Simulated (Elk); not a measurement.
**EuCuBi: which magnetic order is lowest**

Does EuCuBi prefer parallel or opposed moments, or none?

Method: PBE with U = 6.00 eV on Eu f; all-electron APW+lo, Dirac cores, scalar-relativistic bands, in Elk 11.2.3 (patched build).

### 1. The starting structure

It takes space group P6_3/mmc (No. 194, hexagonal). Conventional cell: a = 4.668 Å, b = 4.668 Å, c = 8.587 Å, α = 90.00°, β = 90.00°, γ = 120.00°. Nearest to Eu lie 6 Bi at 3.45 Å and 6 Cu at 3.45 Å. Nearest to Cu lie 3 Bi at 2.70 Å and 6 Eu at 3.45 Å. Nearest to Bi lie 3 Cu at 2.70 Å and 6 Eu at 3.45 Å. Farther neighbours are not listed.

The cell comes from a database of computed structures and need not be the stable phase.

### 2. Start 1: ferro ++

Parallel moments need no larger cell; this start tests for a ferromagnetic state only. A Hubbard term is added for the open shell, at a value in common use.

Moments are seeded by fields in the spheres (the last three columns under atoms), set against the wanted direction and reduced each loop.

elk.in reads:

```
tasks
  0

xctype
  20

rgkmax
  7.0

nempty
  8

swidth
  0.001837

reducebf
  0.6

epsengy
  1e-05

maxscl
  100

lmaxi
  3

lmaxo
  10

lmaxapw
  10

spinpol
  .true.

sppath
  './'

avec
  8.82134012788 0.00000000000 0.00000000000
  -4.41067006404 7.63950464628 0.00000000000
  0.00000000000 0.00000000000 16.22756200205

atoms
  3
  'Eu.in'
  2
  0.0000000000 0.0000000000 0.5000000000   0.000000 0.000000 -0.500000
  0.0000000000 0.0000000000 0.0000000000   0.000000 0.000000 -0.500000
  'Cu.in'
  2
  0.3333333300 0.6666666700 0.7500000000   0.000000 0.000000 0.000000
  0.6666666700 0.3333333300 0.2500000000   0.000000 0.000000 0.000000
  'Bi.in'
  2
  0.6666666700 0.3333333300 0.7500000000   0.000000 0.000000 0.000000
  0.3333333300 0.6666666700 0.2500000000   0.000000 0.000000 0.000000

ngridk
  8 8 4

dft+u
  1 1
  1 3 0.220496 0.000000
```

The run is started by

```
> OMP_NUM_THREADS=4 elk
```

Numbers of over 12 decimals in the logs are rounded to 6 here.

The log of the run:

```text
Warning(init1): few empty states an atom for a second variation :    8.000000000
 they are its basis, with spin, DFT+U, afieldc (12 by default), in Hartree-Fock and RDMFT; 30 and more for pressures
Warning(linengy): could not find 3 linearisation energies in s.c. loop 7
Warning(rhonorm): total charge density incorrect for s.c. loop 7
 Calculated :    349.0550032
 Required   :    350.0000000
Warning(linengy): could not find 3 linearisation energies in s.c. loop 8
Warning(gndstate): core states of species 2 leak from the muffin-tin :   0.2372995374E-03
Warning(gndstate): core states of species 3 leak from the muffin-tin :   0.1047230957E-02

--- INFO.OUT ---
┌─────────────────────────┐
│ Elk code version 11.2.3 │
└─────────────────────────┘

All units are atomic (Hartree, Bohr, etc.)

┌─────────────────────────────────────────────────┐
│ Ground-state run starting from atomic densities │
└─────────────────────────────────────────────────┘

Lattice vectors :
   8.821340128       0.000000000       0.000000000
  -4.410670064       7.639504646       0.000000000
   0.000000000       0.000000000       16.22756200

Reciprocal lattice vectors :
  0.7122710627      0.4112298898      -0.000000000
   0.000000000      0.8224597795       0.000000000
   0.000000000      -0.000000000      0.3871921923

Unit cell volume      :    1093.586258
Brillouin zone volume :   0.2268227236

Muffin-tin inner radius fraction :   0.1000000000E-01

Nuclei treated as point charges

Species : 1 (Eu)
 parameters loaded from : Eu.in
 name : europium
 nuclear charge    :   -63.00000000
 electronic charge :    63.00000000
 atomic mass :    277013.4259
 muffin-tin radius :    2.800000000
 number of radial points in muffin-tin :   1393
 inner part over the whole radius :   0.9899008687E-02
 number on inner part of muffin-tin    :    997
 approximate nuclear radius :   0.9548609764E-04
 number of mesh points to nuclear radius :    510
 atomic positions (lattice), magnetic fields (Cartesian) :
  1 :   0.00000000  0.00000000  0.00000000    0.00000000  0.00000000 -0.50000000
  2 :   0.00000000  0.00000000  0.50000000    0.00000000  0.00000000 -0.50000000

Species : 2 (Cu)
 parameters loaded from : Cu.in
 name : copper
 nuclear charge    :   -29.00000000
 electronic charge :    29.00000000
 atomic mass :    115837.2717
 muffin-tin radius :    2.327539868
 number of radial points in muffin-tin :    993
 inner part over the whole radius :   0.9982764052E-02
 number on inner part of muffin-tin    :    701
 approximate nuclear radius :   0.7406004541E-04
 number of mesh points to nuclear radius :    337
 atomic positions (lattice), magnetic fields (Cartesian) :
  1 :   0.33333333 -0.33333333  0.25000000    0.00000000  0.00000000  0.00000000
  2 :  -0.33333333  0.33333333 -0.25000000    0.00000000  0.00000000  0.00000000

Species : 3 (Bi)
 parameters loaded from : Bi.in
 name : bismuth
 nuclear charge    :   -83.00000000
 electronic charge :    83.00000000
 atomic mass :    380947.9285
 muffin-tin radius :    2.715463179
 number of radial points in muffin-tin :   1393
 inner part over the whole radius :   0.9945654629E-02
 number on inner part of muffin-tin    :   1000
 approximate nuclear radius :   0.1052171418E-03
 number of mesh points to nuclear radius :    527
 atomic positions (lattice), magnetic fields (Cartesian) :
  1 :  -0.33333333  0.33333333  0.25000000    0.00000000  0.00000000  0.00000000
  2 :   0.33333333 -0.33333333 -0.25000000    0.00000000  0.00000000  0.00000000

Total number of atoms per unit cell :    6
Total muffin-tin volume :    457.2854687
 ratio of muffin-tin to unit cell volume :   0.4181521718

Spin treatment :
 spin-polarised
 global magnetic field (Cartesian) :    0.000000000       0.000000000       0.000000000
 collinear magnetisation in z-direction

Number of Bravais lattice symmetries :   24
Number of crystal symmetries         :   24
Crystal has inversion symmetry
Real symmetric eigensolver will be used

k-point grid :      8     8     4
k-point offset :    0.000000000       0.000000000       0.000000000
k-point set is reduced with full crystal symmetry group
Total number of k-points :       30

Muffin-tin radius times maximum |G+k| :    7.000000000
 using average radius
Maximum |G+k| for APW functions       :    2.677545817
Maximum (1/2)|G+k|²                   :    3.584625801
Maximum |G| for potential and density :    12.00000000
Constant for pseudocharge density :    8
 order of it for each species :   15  15  15
 order of it for pair densities of each species (exact exchange by exxq0 0: 19) :   11   7  10
Radial integration step length :    1

G-vector grid sizes :     35    35    63
Number of G-vectors :    31921

Maximum angular momentum used for
 APW functions            :   10
 outer part of muffin-tin :   10
 inner part of muffin-tin :    3

Total nuclear charge    :   -350.0000000
Total core charge       :    252.0000000
Total valence charge    :    98.00000000
Total excess charge     :    0.000000000
Total electronic charge :    350.0000000

Effective Wigner radius, rₛ :   0.9069126580

Number of empty states         :     48
Total number of valence states :    196
Total number of core states    :    252

Third-order local-orbitals added for an l without core states : T
Total number of local-orbitals :    142

Exchange-correlation functional :     20     0     0
 Perdew-Burke-Ernzerhof, Phys. Rev. Lett. 77, 3865 (1996)
 gradient requirement :    1
 generalised gradient approximation (GGA)

DFT+U calculation
 fully localised limit (FLL)
 see Phys. Rev. B 52, R5467 (1995)
 species : 1 (Eu), l = 3, U =   0.22049600, J =   0.00000000

Smearing type :    3
 Fermi-Dirac
Smearing width :   0.1837000000E-02
Effective electronic temperature (K) :    580.0787206

Mixing type :    3
 Broyden mixing, J. Phys. A: Math. Gen. 17, L317 (1984)

Kohn-Sham potential initialised from atomic data

┌──────────────────────────────┐
│ Self-consistent loop started │
└──────────────────────────────┘

┌─────────────────┐
│ Loop number : 1 │
└─────────────────┘

Energies :
 Fermi                       :     0.160094
 sum of occupied eigenvalues :     -42031.915355777
 electron kinetic            :      77400.770956878
 core electron kinetic       :      76425.767222564
 Coulomb                     :     -144163.29335340
 Coulomb potential           :     -117692.49575828
 nuclear-nuclear             :     -5542.8572332024
 electron-nuclear            :     -159650.82760374
 Hartree                     :      21030.391483537
 Madelung                    :     -85317.045474261
 xc potential                :     -1739.3211854332
 xc effective B-field        :    -0.841335
[...]
nuclear-nuclear             :     -5542.8572332024
 electron-nuclear            :     -159793.32547890
 Hartree                     :      21136.030165643
 Madelung                    :     -85388.203488687
 xc potential                :     -1844.9171627851
 xc effective B-field        :     -1.213239
 external B-field            :      0.000000
 exchange                    :     -1398.0233205322
 correlation                 :     -20.139615893094
 DFT+U                       :      1.475505
 electron entropic           :    -0.40579969637874E-03
 total energy                :     -68180.748657918
 (external B-field energy excluded from total)

Density of states at Fermi energy :    34.08409855
 (states/Hartree/unit cell)

Estimated indirect band gap :   0.1444344021E-02
 from k-point 21 to k-point 5
Estimated direct band gap   :   0.5498120561E-02
 at k-point 21

Charges :
 core                        :    252.0000000
 valence                     :    98.00000000
 interstitial                :    10.39036475
 muffin-tins (core leakage)
  species : 1 (Eu)
   atom 1                    :    61.17619252     (  0.1893399277E-04)
   atom 2                    :    61.17619252     (  0.1893399277E-04)
  species : 2 (Cu)
   atom 1                    :    27.31329320     (  0.2575009403E-03)
   atom 2                    :    27.31329320     (  0.2575009403E-03)
  species : 3 (Bi)
   atom 1                    :    81.31533191     (  0.1087899202E-02)
   atom 2                    :    81.31533191     (  0.1087899202E-02)
 total in muffin-tins        :    339.6096352
 total calculated charge     :    349.9972664
 total charge                :    350.0000000
 error                       :   0.2733573354E-02

Moments :
 interstitial                :   0.3571215549
 muffin-tins
  species : 1 (Eu)
   atom 1                    :    6.917821588
   atom 2                    :    6.917821588
  species : 2 (Cu)
   atom 1                    :  -0.4303227376E-01
   atom 2                    :  -0.4303227376E-01
  species : 3 (Bi)
   atom 1                    :  -0.2460630051E-01
   atom 2                    :  -0.2460630051E-01
 total in muffin-tins        :    13.70036603
 total moment                :    14.05748758

RMS change in Kohn-Sham potential (target) :    2.373962932     (  0.1000000000E-05)
Absolute change in total energy (target)   :    4.237528366     (  0.1000000000E-04)

[... loops 3 to 31 left out ...]

┌──────────────────┐
│ Loop number : 32 │
└──────────────────┘

Energies :
 Fermi                       :     0.223025
 sum of occupied eigenvalues :     -42004.047517081
 electron kinetic            :      77458.898828320
 core electron kinetic       :      76424.575762106
 Coulomb                     :     -144218.33315882
 Coulomb potential           :     -117606.18552479
 nuclear-nuclear             :     -5542.8572332024
 electron-nuclear            :     -159847.24136404
 Hartree                     :      21171.765438425
 Madelung                    :     -85415.240396424
 xc potential                :     -1855.5343074604
 xc effective B-field        :     -1.226515
 external B-field            :      0.000000
 exchange                    :     -1400.0635932632
 correlation                 :     -20.151515421301
 DFT+U                       :      1.489104
 electron entropic           :    -0.12298858600326E-03
 total energy                :     -68178.160458412
 (external B-field energy excluded from total)

Density of states at Fermi energy :    10.71115817
 (states/Hartree/unit cell)

Estimated indirect band gap :   0.4617603883E-02
 from k-point 4 to k-point 14
Estimated direct band gap   :   0.9834465029E-02
 at k-point 15

Charges :
 core                        :    252.0000000
 valence                     :    98.00000000
 interstitial                :    9.364082953
 muffin-tins (core leakage)
  species : 1 (Eu)
   atom 1                    :    61.10164471     (  0.1884371239E-04)
   atom 2                    :    61.10164471     (  0.1884371239E-04)
  species : 2 (Cu)
   atom 1                    :    27.97600882     (  0.2372995421E-03)
   atom 2                    :    27.97600882     (  0.2372995421E-03)
  species : 3 (Bi)
   atom 1                    :    81.24030499     (  0.1047231024E-02)
   atom 2                    :    81.24030499     (  0.1047231024E-02)
 total in muffin-tins        :    340.6359170
 total calculated charge     :    349.9973889
 total charge                :    350.0000000
 error                       :   0.2611136139E-02

Moments :
 interstitial                :   0.2941797766
 muffin-tins
  species : 1 (Eu)
   atom 1                    :    6.950724963
   atom 2                    :    6.950724963
  species : 2 (Cu)
   atom 1                    :  -0.2675803884E-01
   atom 2                    :  -0.2675803884E-01
  species : 3 (Bi)
   atom 1                    :  -0.5015769650E-01
   atom 2                    :  -0.5015769650E-01
 total in muffin-tins        :    13.74761846
 total moment                :    14.04179823

RMS change in Kohn-Sham potential (target) :   0.1335478848E-06 (  0.1000000000E-05)
Absolute change in total energy (target)   :   0.4753208486E-05 (  0.1000000000E-04)

Convergence targets achieved

┌──────────────────┐
│ Loop number : 33 │
└──────────────────┘

Energies :
 Fermi                       :     0.223024
 sum of occupied eigenvalues :     -42004.047531503
 electron kinetic            :      77458.898817605
 core electron kinetic       :      76424.575751607
 Coulomb                     :     -144218.33316312
 Coulomb potential           :     -117606.18552427
 nuclear-nuclear             :     -5542.8572332024
 electron-nuclear            :     -159847.24137352
 Hartree                     :      21171.765443605
 Madelung                    :     -85415.240400986
 xc potential                :     -1855.5343090307
 xc effective B-field        :     -1.226515
 external B-field            :      0.000000
 exchange                    :     -1400.0635934671
 correlation                 :     -20.151515404277
 DFT+U                       :      1.489104
 electron entropic           :    -0.12298902859204E-03
 total energy                :     -68178.160473651
 (external B-field energy excluded from total)

Density of states at Fermi energy :    10.71119499
 (states/Hartree/unit cell)

Estimated indirect band gap :   0.4617614919E-02
 from k-point 4 to k-point 14
Estimated direct band gap   :   0.9834533725E-02
 at k-point 15

Charges :
 core                        :    252.0000000
 valence                     :    98.00000000
 interstitial                :    9.364082821
 muffin-tins (core leakage)
  species : 1 (Eu)
   atom 1                    :    61.10164497     (  0.1884371372E-04)
   atom 2                    :    61.10164497     (  0.1884371372E-04)
  species : 2 (Cu)
   atom 1                    :    27.97600866     (  0.2372995374E-03)
   atom 2                    :    27.97600866     (  0.2372995374E-03)
  species : 3 (Bi)
   atom 1                    :    81.24030496     (  0.1047230957E-02)
   atom 2                    :    81.24030496     (  0.1047230957E-02)
 total in muffin-tins        :    340.6359172
 total calculated charge     :    349.9973889
 total charge                :    350.0000000
 error                       :   0.2611136000E-02

Moments :
 interstitial                :   0.2941884182
 muffin-tins
  species : 1 (Eu)
   atom 1                    :    6.950726271
   atom 2                    :    6.950726271
  species : 2 (Cu)
   atom 1                    :  -0.2675974498E-01
   atom 2                    :  -0.2675974498E-01
  species : 3 (Bi)
   atom 1                    :  -0.5016118748E-01
   atom 2                    :  -0.5016118748E-01
 total in muffin-tins        :    13.74761068
 total moment                :    14.04179910

┌──────────────────────────────┐
│ Self-consistent loop stopped │
└──────────────────────────────┘

Warning : core states of species 2 leak from the muffin-tin :   0.2372995374E-03

Warning : core states of species 3 leak from the muffin-tin :   0.1047230957E-02

Wrote STATE.OUT
```

It took 46 min on 4 threads of Arm Neoverse V1, shared host; peak memory 1.2 GiB.

Spin moment in the muffin-tin sphere by atom:

| atom | spin moment in the muffin-tin sphere (μB) |
| --- | --- |
| Eu1 | 6.95 |
| Eu2 | 6.95 |
| Cu3 | -0.03 |
| Cu4 | -0.03 |
| Bi5 | -0.05 |
| Bi6 | -0.05 |

Read from the output:

```
density of states at the Fermi level : 0.3936 states/eV/cell
moment between the spheres           : 0.2942 μB
magnetization                        : 14.04 μB
final state                          : ferromagnetic
```

After 33 cycles the largest moment stands at 6.95 μB.

[end of part 1 of 2]

[Logs and program files are shortened in this print: banners, set-up blocks, solver, clock and traceback lines can be left out without a mark of their own.]

[Logs are printed without paths, hosts, clocks, repeated set-up lines and the standing remarks that a program may print on its own settings, such as how far it seeks lower states.]

[Hosts, paths, dates, database ids (printed as entryN), source tags and the programs' standing remarks are cut or masked in the printed files.]

[Where a cell is said to come from a database of computed structures, the database is the Materials Project.]
